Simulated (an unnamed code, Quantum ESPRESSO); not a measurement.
# Monolayer T-MoS2: surface electronic structure, part 2 of 2

How far below the vacuum do the levels of monolayer T-MoS2 lie, and where along the normal do they sit?

The unnamed code and Quantum ESPRESSO 7.5; DFT, PBEsol, plane-wave PAW, default files, scalar-relativistic (the session's first sound run).

So far, work function, upper face (eV): step 3 (relaxation) 5.12.

## Step 4: Bands by layer (continued)

Window up to 5.7 eV. Shell moments, by row:

```tsv
element	shell	occupied states an atom	centre of occupied part (eV)	rms width of occupied part (eV)	centre up to the window's top (eV)	rms width up to the window's top (eV)
S	3s	1.765	-12.26	2.986	-11.33	4.693
S	3p	4.243	-3.936	1.926	-2.395	3.195
Mo	5s	0.5122	-10.69	4.388	-7.597	7.002
Mo	5p*	0.3017	-4.742	3.452	3.006	4.033
Mo	4d	5.164	-4.296	3.171	-1.44	3.943
```

The spectra weight each projected shell by its atomic cross section (Dirac–Hartree–Slater) and angular factor, for linear light with the analyser at 0° from the polarisation. Broadening, on top of any smearing of the DOS itself: a Gaussian of 0.35 eV and a Lorentzian of 0.2 eV plus 0.03 times the binding energy (full widths), Fermi edge at 300 K. Each atom is damped by exp[−depth/(λ cos θ)], θ = 0° from the normal, λ from the universal curve. Curves are cut 10 eV under the photon energy, above any shell that the free atom's threshold puts out of reach, or at the lower edge of the window: 11.2 eV at 21.2 eV, 16.7 eV at 60 eV, 16.7 eV at 150 eV, 16.7 eV at 1486.7 eV and 16.7 eV at 5950 eV. A star in tables and legends marks shells that hold the states left over by the projection (1.1 % of the filled ones), a stand-in for orbitals that the files don't project on. Dipole terms alone, which is rough above 3 keV; no background, satellites or final-state effects.

How the area divides among the shells (%):

```tsv
shell	21.2 eV	60 eV	150 eV	1486.7 eV	5950 eV
S 3s	0.0	24.8	27.4	41.6	73.6
S 3p	45.2	37.6	60.6	18.3	6.6
Mo 5s	0.0	0.4	0.5	1.3	4.6
Mo 4d	54.7	37.2	11.5	38.5	14.8
```

Regions along c: top from 10.2 to 14.6 Å, middle from 8.4 to 9.6 Å.

States with weight above 0.08 nearest the zero at K of the zone, within the window kept, -7.1 to 3.4 eV (levels that the program groups as degenerate share a row):

```tsv
E (eV)	weight, total	weight, top	weight, middle
-5.74	2.00	0.51	0.40
-5.51	1.00	0.33	0.07
-3.92	2.00	0.49	0.68
-3.79	1.00	0.39	0.04
0.50	2.00	0.32	1.08
0.80	1.00	0.05	0.62
3.25	2.00	0.33	0.93
```

States with weight above 0.08 nearest the zero at Γ of the zone, within the window kept, -7.1 to 3.4 eV (levels that the program groups as degenerate share a row):

```tsv
E (eV)	weight, total	weight, top	weight, middle
-6.49	1.00	0.21	0.42
-3.96	2.00	0.25	1.00
-3.00	1.00	0.30	0.10
-0.96	2.00	0.10	1.25
-0.93	1.00	0.20	0.30
-0.21	2.00	0.75	0.06
3.29	2.00	0.61	0.60
```

States with weight above 0.08 nearest the zero at M of the zone, within the window kept, -7.1 to 3.4 eV (levels that the program groups as degenerate share a row):

```tsv
E (eV)	weight, total	weight, top	weight, middle
-7.08	1.00	0.26	0.20
-5.31	1.00	0.36	0.08
-4.93	1.00	0.22	0.40
-4.13	1.00	0.20	0.27
-2.85	1.00	0.29	0.19
-2.13	1.00	0.18	0.37
-1.62	1.00	0.36	0.06
1.10	1.00	0.01	0.89
1.82	1.00	0.09	0.60
```

The largest force component on a free atom is 0.052 eV/Å, a little over the usual target of 0.03 eV/Å. At the Fermi level the DOS is 1.85 states/eV a cell, and on the broadened curves Mo 4d holds 49 % of the total there.

## Step 5: Quantum ESPRESSO: self-consistent run

This step: DFT, PBEsol, plane waves, ultrasoft GBRV pseudopotentials, scalar-relativistic (Quantum ESPRESSO 7.5).

The main run's cell is run in Quantum ESPRESSO, with other potentials, to see which digits hang on the program.

scf.in

```
&control
  calculation = 'scf'
  prefix = 'pes'
  outdir = './tmp'
  pseudo_dir = './pp'
  tprnfor = .true.
/
&system
  ibrav = 0
  nat = 3
  ntyp = 2
  ecutwfc = 40.0
  ecutrho = 200.0
  occupations = 'smearing'
  nbnd = 21
  smearing = 'fd'
  degauss = 0.00147
/
&electrons
  conv_thr = 1.8e-08
  mixing_beta = 0.3
  electron_maxstep = 120
  mixing_mode = 'local-TF'
/
ATOMIC_SPECIES
S 32.0600 s_pbesol_v1.4.uspp.F.UPF
Mo 95.9500 mo_pbesol_v1.uspp.F.UPF
CELL_PARAMETERS angstrom
 3.171000000 0.000000000 0.000000000
 -1.585500000 2.746166555 0.000000000
 0.000000000 0.000000000 18.057498333
ATOMIC_POSITIONS crystal
S 0.333333333 0.666666667 0.586920837
Mo 0.666666667 0.333333333 0.500000000
S -0.000000000 0.000000000 0.413079163
K_POINTS automatic
12 12 1 0 0 0
```

On the command line:

```
OMP_NUM_THREADS=1 mpirun -n 4 pw.x -nk 4 -in scf.in > scf.out
```

Hardware: 4 MPI ranks of Intel Xeon 6975P-C (Granite Rapids), shared host.

This step gave:

* free energy: -2551.1955 eV
* Fermi energy: 0.4246 eV

## Step 6: Quantum ESPRESSO: planar potential

pp.x writes the bare plus Hartree potential and average.x takes its planar mean, whose flat part in the vacuum is the vacuum level.

pp.in

```
&inputpp
  prefix = 'pes'
  outdir = './tmp'
  filplot = 'v.dat'
  plot_num = 11
/
```

average.in

```
1
v.dat
1.0
400
3
3.779
```

On the command line:

```
OMP_NUM_THREADS=1 pp.x -in pp.in > pp.out
OMP_NUM_THREADS=1 average.x < average.in > average.out
```

Numbers from this step:

```
work function, upper face : 5.119 eV
work function, lower face : 5.119 eV
```

From the Fermi level. The planar mean, electrostatic potential by z:

z (Å), planar mean, electrostatic potential (eV) and a bar from the least value:
```
        0        5.1 ##############################
        1        5.1 ##############################
        2        5.1 ##############################
        3        5.1 ##############################
        4        5.1 ##############################
        5        5.1 ##############################
        6        4.6 ##############################
        7       -6.1 ####################
        8       -7.5 ###################
        9      -28.2 
       10       -6.8 ###################
       11       -7.6 ###################
       12        4.5 #############################
       13        5.1 ##############################
       14        5.1 ##############################
       15        5.1 ##############################
       16        5.1 ##############################
       17        5.1 ##############################
       18        5.1 ##############################
```

## Step 7: Projected DOS and spectra

projwfc.x splits the states by atom and shell, which the spectra need, since each shell has its own cross section.

projwfc.in

```
&projwfc
  prefix = 'pes'
  outdir = './tmp'
  filpdos = 'pes'
  ngauss = 0
  degauss = 0.00882
  DeltaE = 0.05
  Emin = -29.58
  Emax = 12.42
/
```

On the command line:

```
OMP_NUM_THREADS=1 mpirun -n 4 projwfc.x -in projwfc.in > projwfc.out
```

This step gave:

* share of occupied states in no projected shell: 0.0079 of the occupied states in the window
* DOS at the Fermi level: 1.860 states/eV/cell

This run's widths, added to any smearing of the DOS itself: Gaussian 0.6 eV, Lorentzian 0.05 eV plus 0.05 an eV of depth. Intensity against binding energy, zero at the Fermi level; values in % of the maximum within 13 eV:

```tsv
binding energy (eV)	21.2 eV	150 eV	600 eV	1486.7 eV	5950 eV
-1	1.000	1.00	1.04	1.07	0.501
0	19.9	15.1	18.0	17.9	6.35
1	71.1	47.7	62.8	63.1	22.3
2	48.1	54.0	49.0	47.4	18.3
3	56.5	78.1	62.9	60.9	26.4
4	98.3	96.9	97.9	97.8	40.5
5	65.6	70.7	67.5	67.4	29.5
6	54.1	59.3	55.6	55.2	24.2
7	14.5	16.5	15.3	15.3	7.40
8	2.24	2.92	2.81	3.10	1.94
9	0.994	1.79	1.81	2.29	1.89
10	0.596	1.87	1.99	2.84	2.79
11	0.404	3.15	3.47	5.36	5.77
12	-	11.8	13.2	21.3	23.9
13	-	50.3	57.1	91.7	102
14	-	27.2	30.5	49.7	57.0
15	-	7.70	8.46	14.0	16.9
16	-	2.25	2.48	4.01	4.62
```

Maxima picked by a test of local sharpness, so broad peaks and shoulders can be missing; peaks within 0.45 eV of a curve's cut are left out. Valence peaks, by row:

```tsv
photon energy (eV)	binding energy (eV)	height (% of the maximum within 13 eV)	main shell	its share (%)
21.2	5.555	71.52	Mo 4d	69.27
21.2	4.105	100	Mo 4d	74.46
21.2	2.755	60.8	Mo 4d	58.07
21.2	1.055	71.69	Mo 4d	86.96
150	13.2	53	S 3s	88.21
150	5.555	78.8	S 3p	73.1
150	4.155	100	S 3p	67.61
150	2.805	83.97	S 3p	80.31
150	1.105	48.73	S 3p	51.57
600	13.2	60.39	S 3s	81.09
600	5.555	73.11	Mo 4d	54
600	4.105	100	Mo 4d	59.31
600	2.805	67.39	S 3p	52.96
600	1.055	63.45	Mo 4d	78.24
1487	13.2	96.71	S 3s	86.65
1487	5.555	71.94	Mo 4d	57.01
1487	4.105	100	Mo 4d	61.62
1487	2.805	65.14	S 3p	45.3
1487	1.055	63.7	Mo 4d	80.98
5950	13.2	107.5	S 3s	93.26
5950	5.605	30.02	Mo 4d	45.26
5950	4.205	42.09	Mo 4d	47.51
5950	2.805	28.05	S 3p	36.12
5950	1.055	22.51	Mo 4d	75.97
```

Spectra as before, but with a recipe of its own (widths, and in some runs the light), which changes peak heights and what is resolved: Gaussian 0.6 eV, Lorentzian 0.05 eV plus 0.05 times the binding energy, linear light, analyser at 54.7°, emission 0° from the normal, Fermi edge at 300 K; some photon energies differ too.

## Step 8: Quantum ESPRESSO: bands

The bands are solved at chosen points on the fixed potential, and their plane-wave coefficients give each state's share by layer.

bands.in

```
&control
  calculation = 'bands'
  prefix = 'pes'
  outdir = './tmp'
  pseudo_dir = './pp'
  verbosity = 'high'
/
&system
  ibrav = 0
  nat = 3
  ntyp = 2
  ecutwfc = 40.0
  ecutrho = 200.0
  occupations = 'smearing'
  nbnd = 21
  smearing = 'fd'
  degauss = 0.00147
/
&electrons
  conv_thr = 1.8e-08
  mixing_beta = 0.3
  electron_maxstep = 120
  mixing_mode = 'local-TF'
  diago_full_acc = .true.
/
ATOMIC_SPECIES
S 32.0600 s_pbesol_v1.4.uspp.F.UPF
Mo 95.9500 mo_pbesol_v1.uspp.F.UPF
CELL_PARAMETERS angstrom
 3.171000000 0.000000000 0.000000000
 -1.585500000 2.746166555 0.000000000
 0.000000000 0.000000000 18.057498333
ATOMIC_POSITIONS crystal
S 0.333333333 0.666666667 0.586920837
Mo 0.666666667 0.333333333 0.500000000
S -0.000000000 0.000000000 0.413079163
K_POINTS crystal
48
 0.33333333 0.33333333 0.00000000 1
 0.31666667 0.31666667 0.00000000 1
 0.30000000 0.30000000 0.00000000 1
 0.28333333 0.28333333 0.00000000 1
 0.26666667 0.26666667 0.00000000 1
 0.25000000 0.25000000 0.00000000 1
 ! [... 40 more points ...]
 0.36666667 0.26666667 0.00000000 1
 0.35000000 0.30000000 0.00000000 1
```

On the command line:

```
OMP_NUM_THREADS=1 mpirun -n 4 pw.x -nk 4 -in bands.in > bands.out
```

A(k,E), total over k along the path and E. Zero: Fermi level.

Values in eV⁻¹, 12 rows by 16 columns, each cell a mean:
```
1.16 0.42 0.28 0.92 1.51 1.60 1.50 1.57 1.28 1.30 1.30 0.64 0.57 0.87 0.79 1.18
0.28 1.15 1.36 0.85 0.48 0.31 0.19 0.24 0.63 0.58 0.26 0.53 0.90 0.87 0.62 0.26
1.21 0.71 0.60 0.93 0.68 0.31 0.19 0.24 0.58 1.11 1.55 1.38 1.03 1.11 1.51 1.40
1.59 1.64 1.26 1.02 1.37 1.70 1.52 1.66 1.47 0.91 0.39 0.22 0.18 0.21 0.54 1.40
0.17 0.27 0.72 1.00 0.99 1.27 2.67 1.84 0.94 0.44 0.23 0.21 0.23 0.65 0.68 0.18
0.10 0.12 0.23 0.74 1.10 1.66 0.80 1.40 1.63 1.73 1.67 1.55 1.35 0.53 0.15 0.10
0.20 0.44 0.91 0.77 1.56 1.24 0.87 1.00 1.31 1.04 1.13 1.05 1.33 1.42 0.58 0.21
1.92 1.45 1.26 1.64 1.16 0.94 1.34 1.05 1.17 1.26 0.95 0.90 0.64 0.84 1.42 1.87
1.16 2.00 1.77 1.19 0.75 1.06 0.89 1.05 0.82 1.02 1.26 1.40 1.35 1.49 1.88 1.23
1.99 1.22 1.58 1.72 1.31 0.33 0.17 0.21 0.77 1.47 1.35 1.01 1.23 1.17 1.10 1.93
0.80 0.94 0.47 0.23 0.41 0.82 0.82 0.83 0.67 0.32 0.64 0.80 0.34 0.48 0.94 0.83
0.10 0.11 0.08 0.06 0.07 0.10 0.15 0.12 0.08 0.06 0.09 0.34 0.76 0.64 0.22 0.11
```
Columns: k along the path (Å⁻¹) from 0 to 3.13; rows upwards: E (eV) from -7.7 to 3.36.

Peaks of A(k,E) at the labelled points: for each region the eleven nearest the zero at most, each over 6 % of that point's highest, and the highest may be left out; weight and spread sum the levels within three half widths or 0.3 eV, so near peaks share levels. Peaks of the spectral function, the first 40 of 52 rows:

```tsv
point	weight on	E (eV)	A (1/eV)	weight near the peak	rms spread of levels (eV)
K	total	-5.72	3.956	3	0.11
K	total	-3.88	4.447	3	0.062
K	total	0.52	3.707	3	0.144
K	total	3.26	3.216	2	0
K	top	-5.7	1.08	0.844	0.114
K	top	-3.88	1.346	0.922	0.065
K	top	0.5	0.652	0.443	0.101
K	top	3.26	0.649	0.404	0
K	middle	-5.74	0.45	0.305	0.088
K	middle	-3.92	0.851	0.533	0.023
K	middle	0.52	1.532	1.3	0.148
K	middle	3.26	0.937	0.581	0
Γ	total	-6.48	1.627	1	0
Γ	total	-3.96	3.295	2	0
Γ	total	-3	1.798	1	0
Γ	total	-0.94	5.005	3	0.015
Γ	total	-0.22	3.548	2	0
Γ	total	3.28	3.344	2	0
Γ	top	-6.48	0.343	0.212	0
Γ	top	-3.96	0.462	0.272	0
Γ	top	-3	0.509	0.299	0
Γ	top	-0.94	0.643	0.347	0.015
Γ	top	-0.22	1.226	0.741	0
Γ	top	3.28	1.145	0.697	0
Γ	middle	-6.48	0.596	0.368	0
Γ	middle	-3.96	1.243	0.771	0
Γ	middle	-3.02	0.182	0.069	0
Γ	middle	-0.96	1.736	1.087	0.012
Γ	middle	3.28	0.602	0.373	0
M	total	-5.28	2.038	2	0.191
M	total	-4.94	2.084	2	0.191
M	total	-4.12	1.804	1	0
M	total	-2.84	1.822	1	0
M	total	-2.12	1.962	2	0.257
M	total	-1.62	1.885	2	0.257
M	total	1.1	1.75	1	0
M	total	1.82	1.76	1	0
M	top	-7.08	0.43	0.261	0
M	top	-5.3	0.683	0.601	0.187
M	top	-4.96	0.543	0.601	0.187
```

Levels are drawn here with a half width of 0.2 eV, so heights of A(k,E) don't compare between steps with other widths.

## Step 9: One cell, several programs

Same cell, functional and SCF mesh; potentials, basis and cutoffs are each program's own. Levels count from each run's own zero.

```tsv
quantity	unnamed code	QE
work function, upper face (eV)	5.12	5.12
level at K (eV)	-3.79	-3.79
level at K (eV)	0.50	0.50
level at K (eV)	0.80	0.80
level at K (eV)	3.25	3.26
level at Γ (eV)	-3.00	-3.00
level at Γ (eV)	-0.96	-0.96
level at Γ (eV)	-0.93	-0.93
level at Γ (eV)	-0.21	-0.21
level at M (eV)	-2.13	-2.13
level at M (eV)	-1.62	-1.62
level at M (eV)	1.10	1.10
level at M (eV)	1.82	1.83
```

## Step 10: What came out

- work function: 5.12 eV

The Fermi level of monolayer T-MoS2 lies 5.12 eV below the vacuum. At 21.2 eV the valence spectrum has its highest listed peaks within 10.8 eV at 1.1 eV (Mo 4d), 1.9 eV (Mo 4d), 2.8 eV (S 3p), 4.1 eV (Mo 4d) and 5.6 eV (Mo 4d). At 1486.7 eV the valence spectrum has its highest listed peaks within 13 eV at 1.1 eV (Mo 4d), 1.9 eV (Mo 4d), 2.8 eV (mixed, Mo 4d leading), 4.1 eV (Mo 4d) and 5.6 eV (Mo 4d), and the deeper S 3s line at 13.2 eV is higher still. The shell named is the one with most of the intensity, cross sections included, not always the one with most states there. In the main run, from 1486.7 eV towards hard X-rays the S 3s share grows by 32 points, as its cross section falls more slowly with photon energy than those of the shells it gains on. The plane-wave programs agree on the work function, upper face to 0.01 eV. Over the 12 levels in this table, those of QE differ from the unnamed code's by 0.002 eV on average and 0.004 eV at most, matching each to the nearest level within 0.3 eV. The run has no spin polarisation and ends without a clear gap; magnetic or distorted states weren't searched for. This polytype is metastable: the H form is the stable one, and the T form distorts to T′ in a doubled cell. The in-plane lattice is the parent's, not this functional's own. Small or evenly spaced maxima in the DOS and spectra can be ripples of the k-mesh.

[Logs are printed without paths, hosts, clocks, repeated set-up lines and the standing remarks that a program may print on its own settings, such as how far it seeks lower states.]

[Hosts, paths, dates, database ids (printed as entryN), source tags and the programs' standing remarks are cut or masked in the printed files.]

[Maps of the electrostatic potential energy from the unnamed code leave out the sawtooth potential of an applied field or a dipole correction, so their vacuum need not be flat; work functions include it.]
